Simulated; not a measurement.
# Co_Li (0) in a 54-atom cell of LiF (Fm-3m), part 2 of 2

Wanted: the geometry of Co_Li at charge 0 in LiF (Fm-3m), and the states that it brings. We take a cell of 54 host atoms with 1 Li taken out and 1 Co put in.

Plane-wave PAW DFT, PBEsol; relaxation and single points of a defect supercell.

So far: The starting structure; Relaxing the atoms, PBEsol.

## Step 3: Levels and charges at this geometry

Level of this step: plane-wave PAW DFT, PBEsol; single point of a neutral defect supercell on the structure relaxed with PBEsol; PAW set soft_1.

The relaxed structure is kept and the sampling changed to a 2×2×2 shifted mesh. This run also reports how far each state near the gap is spread.

The sampling is now a 2×2×2 shifted mesh.

File q0.point/input.yaml:

```yaml
crystal:
  checkpoint: "../q0.relax_smeared.run"
  host: checkpoint
basis:
  ecutwfc: 420
  xc_grid: 2
hamiltonian:
  xc: pbesol
  pseudopotentials: { kind: paw, paw: { folder: soft_1 }, xc_functional: pbe }
kpoints:
  mp_grid: { grid: [2, 2, 2], shift: [0.5, 0.5, 0.5] }
scf:
  occupations: { method: fermi_dirac, width: 0.01 }
  max_iter: 80
output:
  forces: true
  eigenvalues: true
  charged_corrections:
    epsilon: 2.09
    static_epsilon: 9.46
    defect_position: [0.666667, 0.666667, 0.333333]
  eigenstates: { localisation: true }
  populations: true
  band_densities: [{ bands: [v1, v1] }, { bands: [c1, c1] }]
  write_density: true
  write_potential: true
  volumetric_format: npy
checkpoint:
  read: "../q0.relax_smeared.run"
  write: "../q0.point.run"
  compress: false
  write_wavefunctions: false
  write_every: 100000
```

Started as:

```sh
$ dft run input.yaml --threads 4 --pin off --max-ram 7536MiB --backend cpu --events-out ev --progress --plain --runs-dir out
```

Numbers of over 12 decimals in the logs are rounded to 6 here.

What it wrote:

```text
[...]
crystal.checkpoint: the structure is that of <dir>, a `relax` run, at its step 5: its result, under pbesol at a charge of 0 e; 54 atoms read, 0 with a starting moment; crystal.structure_sha256 for this input is
[...]
Crystal: 54 atoms, lattice volume = 434.138 Å³
Basis set: ecut = 420 eV, 8441 PW (Γ), exchange–correlation on 120×120×120 points (8 copies of the dense FFT grid, shifted against one another)
Bands: 196, of which v1, the nominal top of the filled ones, is band 142 counted from 1 (141 counted from 0)
Symmetry: 1 space group operations
[...]
k-points: 4 of 8 (time reversal used)
[...]
Stability of the state it starts from, as read at its close in the unpolarized treatment: read negative in part (Ritz values of 1 − χ₀K, real part plus size of imaginary part, from -3.1 to 1.2, by its mixing steps under no symmetry)
[...]
iter 1 solved again at ethr=8.08e-7 eV; its pass at ethr=3.10e-3 eV (dr2=2.29e-3 eV) is discarded
[...]
SCF iter   9: F=-32059.808155 eV  HF=-32059.808155 eV  |F-HF|=2.31e-8  |Δ(HF+E_count)|=   2.11e-8  Δρ=4.21e-6  dr2=8.03e-8  ethr=3.52e-11  ⟨swp⟩=16.2  Hψ=5210  notcnv=0
SCF 1 converged in 9 iterations: F = -32059.808155 eV  dr2 = 8.03e-8
[...]
SCF converged after 9 iterations
Free energy (F): -32059.808155 eV
[...]
Internal energy: -32059.782378 eV  (E = F + TS)
E sigma→0 (E₀):  -32059.795267 eV
Entropy (-TS):   -0.025777 eV (-0.477 meV/atom)
Fermi energy:    7.965146 eV
[...]
--- Forces (eV/Å), atoms counted from 1 ---
  atom   1  Li     0.00114161     0.00113825     0.00847954
  atom   2  F     -0.00230449    -0.00210235     0.00049815
  [... 18 atoms left out ...]
  atom  21  Li     0.00469211    -0.00427120     0.00009233
  [... 6 atoms left out ...]
  atom  28  F      0.00780678     0.01005145     0.01434776
  [... 3 atoms left out ...]
  atom  32  F      0.00898558     0.01299441     0.01009895
  atom  33  Li     0.00061058    -0.00353342    -0.00303467
  atom  34  F     -0.01219973    -0.00891709    -0.00752621
  atom  35  Li     0.00477866     0.00006800    -0.00413919
  [... 8 atoms left out ...]
  atom  44  F      0.01277684     0.00888201     0.00766658
  [... 1 atom left out ...]
  atom  46  F     -0.00921052    -0.01233040    -0.00971979
  [... 3 atoms left out ...]
  atom  50  F     -0.00754305    -0.00963418    -0.01446936
  atom  51  Co    -0.00018752    -0.00082141    -0.00064358
  [... 3 atoms left out ...]
  max |Σ_I F_I| component: 2.72e-5 eV/Å
--- Band table (eV) ---
[...]
[... further k-points left out ...]
--- Löwdin populations: 54 sites ---
  site symbol       q [e]
     0     Li      2.2212
     1      F      7.7198
  [... 18 atoms left out ...]
    20     Li      2.2234
  [... 6 atoms left out ...]
    27      F      7.6804
  [... 3 atoms left out ...]
    31      F      7.6802
    32     Li      2.2234
    33      F      7.6801
    34     Li      2.2234
  [... 8 atoms left out ...]
    43      F      7.6802
  [... 1 atom left out ...]
    45      F      7.6802
  [... 3 atoms left out ...]
    49      F      7.6804
    50     Co     16.3497
  [... 3 atoms left out ...]
  spilling = 0.005940 (of n_electrons = 284.000000)
--- Band densities, each state counted as filled ---
  window                                       electrons  max residual (eV)  cut levels
  bands: [v1, v1]                               2.000000             3.7e-9           1
  bands: [c1, c1]                               2.000000             8.0e-9           1
```

The job ended after 38 s (4 threads of Arm Neoverse V1, shared host; peak memory 1.9 GiB; 2.3 min of CPU time).

The column dr2 measures how far the density is from self-consistency, as an energy; F and HF (Harris–Foulkes) agree once it is small.

Under PBEsol at a 2×2×2 shifted mesh the largest force component on this structure is 0.01 eV/Å.

States next to the filling edge at the first k-point, on the run's own zero (eigenstates.tsv). The participation number counts the atoms that a state is spread over, of 54; bands count from 0.

```
spin  band  energy (eV)  occupation  participation  largest share on  share
both   137        1.335        2.00           26.0               F36   0.05
both   138        7.171        2.00            1.2              Co51   0.90
both   139        7.173        2.00            1.2              Co51   0.90
both   140        7.174        2.00            1.2              Co51   0.90
both   141        7.970        0.76            1.3              Co51   0.88
both   142        7.970        0.75            1.3              Co51   0.88
both   143        9.909        0.00           18.0              Co51   0.18
both   144       11.273        0.00           44.2                F6   0.05
both   145       11.829        0.00           47.2              Co51   0.04
both   146       12.066        0.00           50.5               F26   0.03
both   147       12.109        0.00           38.5              Co51   0.06
```

Valence electrons by atom (Löwdin), nearest atoms first, with the excess over far atoms of the same element, which can also hold differences between inequivalent host sites (the log counts sites from 0):

```
atom  distance from the centre (Å)  electrons  excess
Co51                          0.01     16.350       -
 F34                          2.11      7.680  -0.040
 F32                          2.11      7.680  -0.040
 F28                          2.11      7.680  -0.039
 F46                          2.12      7.680  -0.040
 F44                          2.12      7.680  -0.040
 F50                          2.12      7.680  -0.039
Li21                          2.84      2.223   0.002
```

Electrostatic potential energy in the ac plane at fractional y = 0.667, through the centre, with atoms of Li and Co within 0.45 Å of it. With pseudopotentials it is smooth inside the atoms' cores, unlike the true potential.

Values in eV, 13 rows by 16 columns, each cell a mean:
```
-21  -7   6   8   1 -17 -14   4   8   5 -13 -19   0   7   7  -5
  5   4   7   8   8   6   4   6   8   8   6   4   5   8   8   7
  7   8   8   6   5   6   8   8   7   5   5   7   8   8   6   5
-12   4   8   4 -12 -17   0   7   7  -5 -19  -6   6   7   1 -17
-27  -7   7   7  -6 -26 -15   5   7   1 -21 -23   0   7   5 -13
 -1   1   7   8   7   1  -1   5   8   8   4  -1   3   8   8   6
  7   8   8   7   7   7   8   7   7   4   5   7   8   8   7   7
 -3   6   8   5  -6  -6   5   8   3 -20 -25 -10   6   7   2  -8
-28  -4   7   6 -12 -29 -12   6   5 -19 -32 -32 -10   7   3 -19
-10  -4   6   8   4  -7  -7   4   8   3 -17 -28 -15   6   7   2
  7   7   7   8   8   7   7   7   8   8   7   4   4   7   8   8
  4   8   8   6   0   2   7   8   7   2   0   6   8   7   4   0
-21   0   7   5 -14 -26  -6   7   7  -5 -26 -14   5   7   1 -21
```
Columns run along a (8.5 Å; values clipped at the 3rd and 97th percentile), rows up along c (8.5 Å). Atoms in or near the plane, at fractional coordinates: Li at (0.00, 0.00), Li at (0.00, 0.33), Li at (0.00, 0.67), Li at (0.33, 0.00), Li at (0.33, 0.33), Li at (0.33, 0.67), Li at (0.67, 0.00), Co at (0.67, 0.33), Li at (0.67, 0.67).

Valence density in the ac plane at fractional y = 0.667, through the centre, with atoms of Li and Co within 0.45 Å of it. It is the smooth field of the valence electrons, not physical close to the nuclei.

Values in e/Å³, 13 rows by 16 columns, each cell a mean:
```
 3  1  0  0  0  3  1  0  0  0  2  2  0  0  0  1
 0  0  0  0  0  0  0  0  0  0  0  0  0  0  0  0
 0  0  0  0  0  0  0  0  0  0  0  0  0  0  0  0
 2  0  0  0  1  2  0  0  0  0  3  1  0  0  0  2
 5  1  0  0  1  5  2  0  0  0  3  3  0  0  0  2
 0  0  0  0  0  0  0  0  0  0  0  0  0  0  0  0
 0  0  0  0  0  0  0  0  0  0  0  0  0  0  0  0
 0  0  0  0  1  1  0  0  0  2  6  2  0  0  0  1
 5  1  0  0  1  6  1  0  0  3 26 18  1  0  0  3
 1  0  0  0  0  1  1  0  0  0  3  6  1  0  0  0
 0  0  0  0  0  0  0  0  0  0  0  0  0  0  0  0
 0  0  0  0  0  0  0  0  0  0  0  0  0  0  0  0
 4  0  0  0  1  5  1  0  0  0  4  2  0  0  0  3
```
Columns run along a (8.5 Å), rows up along c (8.5 Å). Atoms in or near the plane, at fractional coordinates: Li at (0.00, 0.00), Li at (0.00, 0.33), Li at (0.00, 0.67), Li at (0.33, 0.00), Li at (0.33, 0.33), Li at (0.33, 0.67), Li at (0.67, 0.00), Co at (0.67, 0.33), Li at (0.67, 0.67).

From the caveats of place-levels on the PBEsol run of this state at a 2×2×2 shifted mesh, each cut to its opening words:

- charge 0: its alignment with the host at atomic sites is doubtful: the cell is too small to show whether the defect's potential has decayed: take a larger one

## Step 4: Results

| Quantity | Value |
| --- | --- |
| charge | 0 |
| total moment | none, the run has no spin polarisation |
| energy over the lowest state of this charge, uncorrected | 1.40 eV |
| energy gained in the first finished relaxation of this state as set up | 0.84 eV, from the randomly displaced start |
| largest displacement from the ideal sites | 0.11 Å |
| neighbours of Co51 | F 2.11, F 2.11, F 2.11, F 2.11, F 2.11, F 2.11 Å |
| move of Co51 off its site | 0.00 Å |
| states at the filling edge | filled in part |

**Reading.** At charge 0 the cell relaxes by 0.84 eV from its start (a figure that depends in part on that start) in its first finished relaxation; after the last one (PBEsol) atoms stand up to 0.11 Å from the ideal sites. place-levels (PBEsol) holds charge 0 at 2 μB (lowest) and 0 μB (1.40 eV over the lowest), and puts (+1/0) at 4.78 eV above the valence top, with a gap of 9.06 eV. Another run of this charge, with another spin or start, lies 1.40 eV lower under PBEsol at a 2×2×2 shifted mesh, so this is not the ground state. The energy fell by 0.840 eV from the randomly displaced start; against the sites as typed, F50 ends farthest off, by 0.11 Å, once the mean shift is taken out. Under PBEsol at a 2×2×2 shifted mesh, some levels at the filling edge are filled in part, under a smearing of 0.01 eV. Fixed occupations did not converge here, and a width of 0.01 eV did. Keep in mind: the images are only 8.5 Å apart; PBEsol makes the gap too small and tends to spread out bound carriers.

[Logs are printed without paths, hosts, clocks, repeated set-up lines and the standing remarks that a program may print on its own settings, such as how far it seeks lower states.]

[Hosts, paths, dates, database ids (printed as entryN), source tags and the programs' standing remarks are cut or masked in the printed files.]

[A defect's name tells the site on which it was built; relaxed atoms can leave that site.]

[For some hosts the program warned that the k-mesh of the response run may be too coarse for force constants and the static dielectric constant; such warnings are not shown here.]
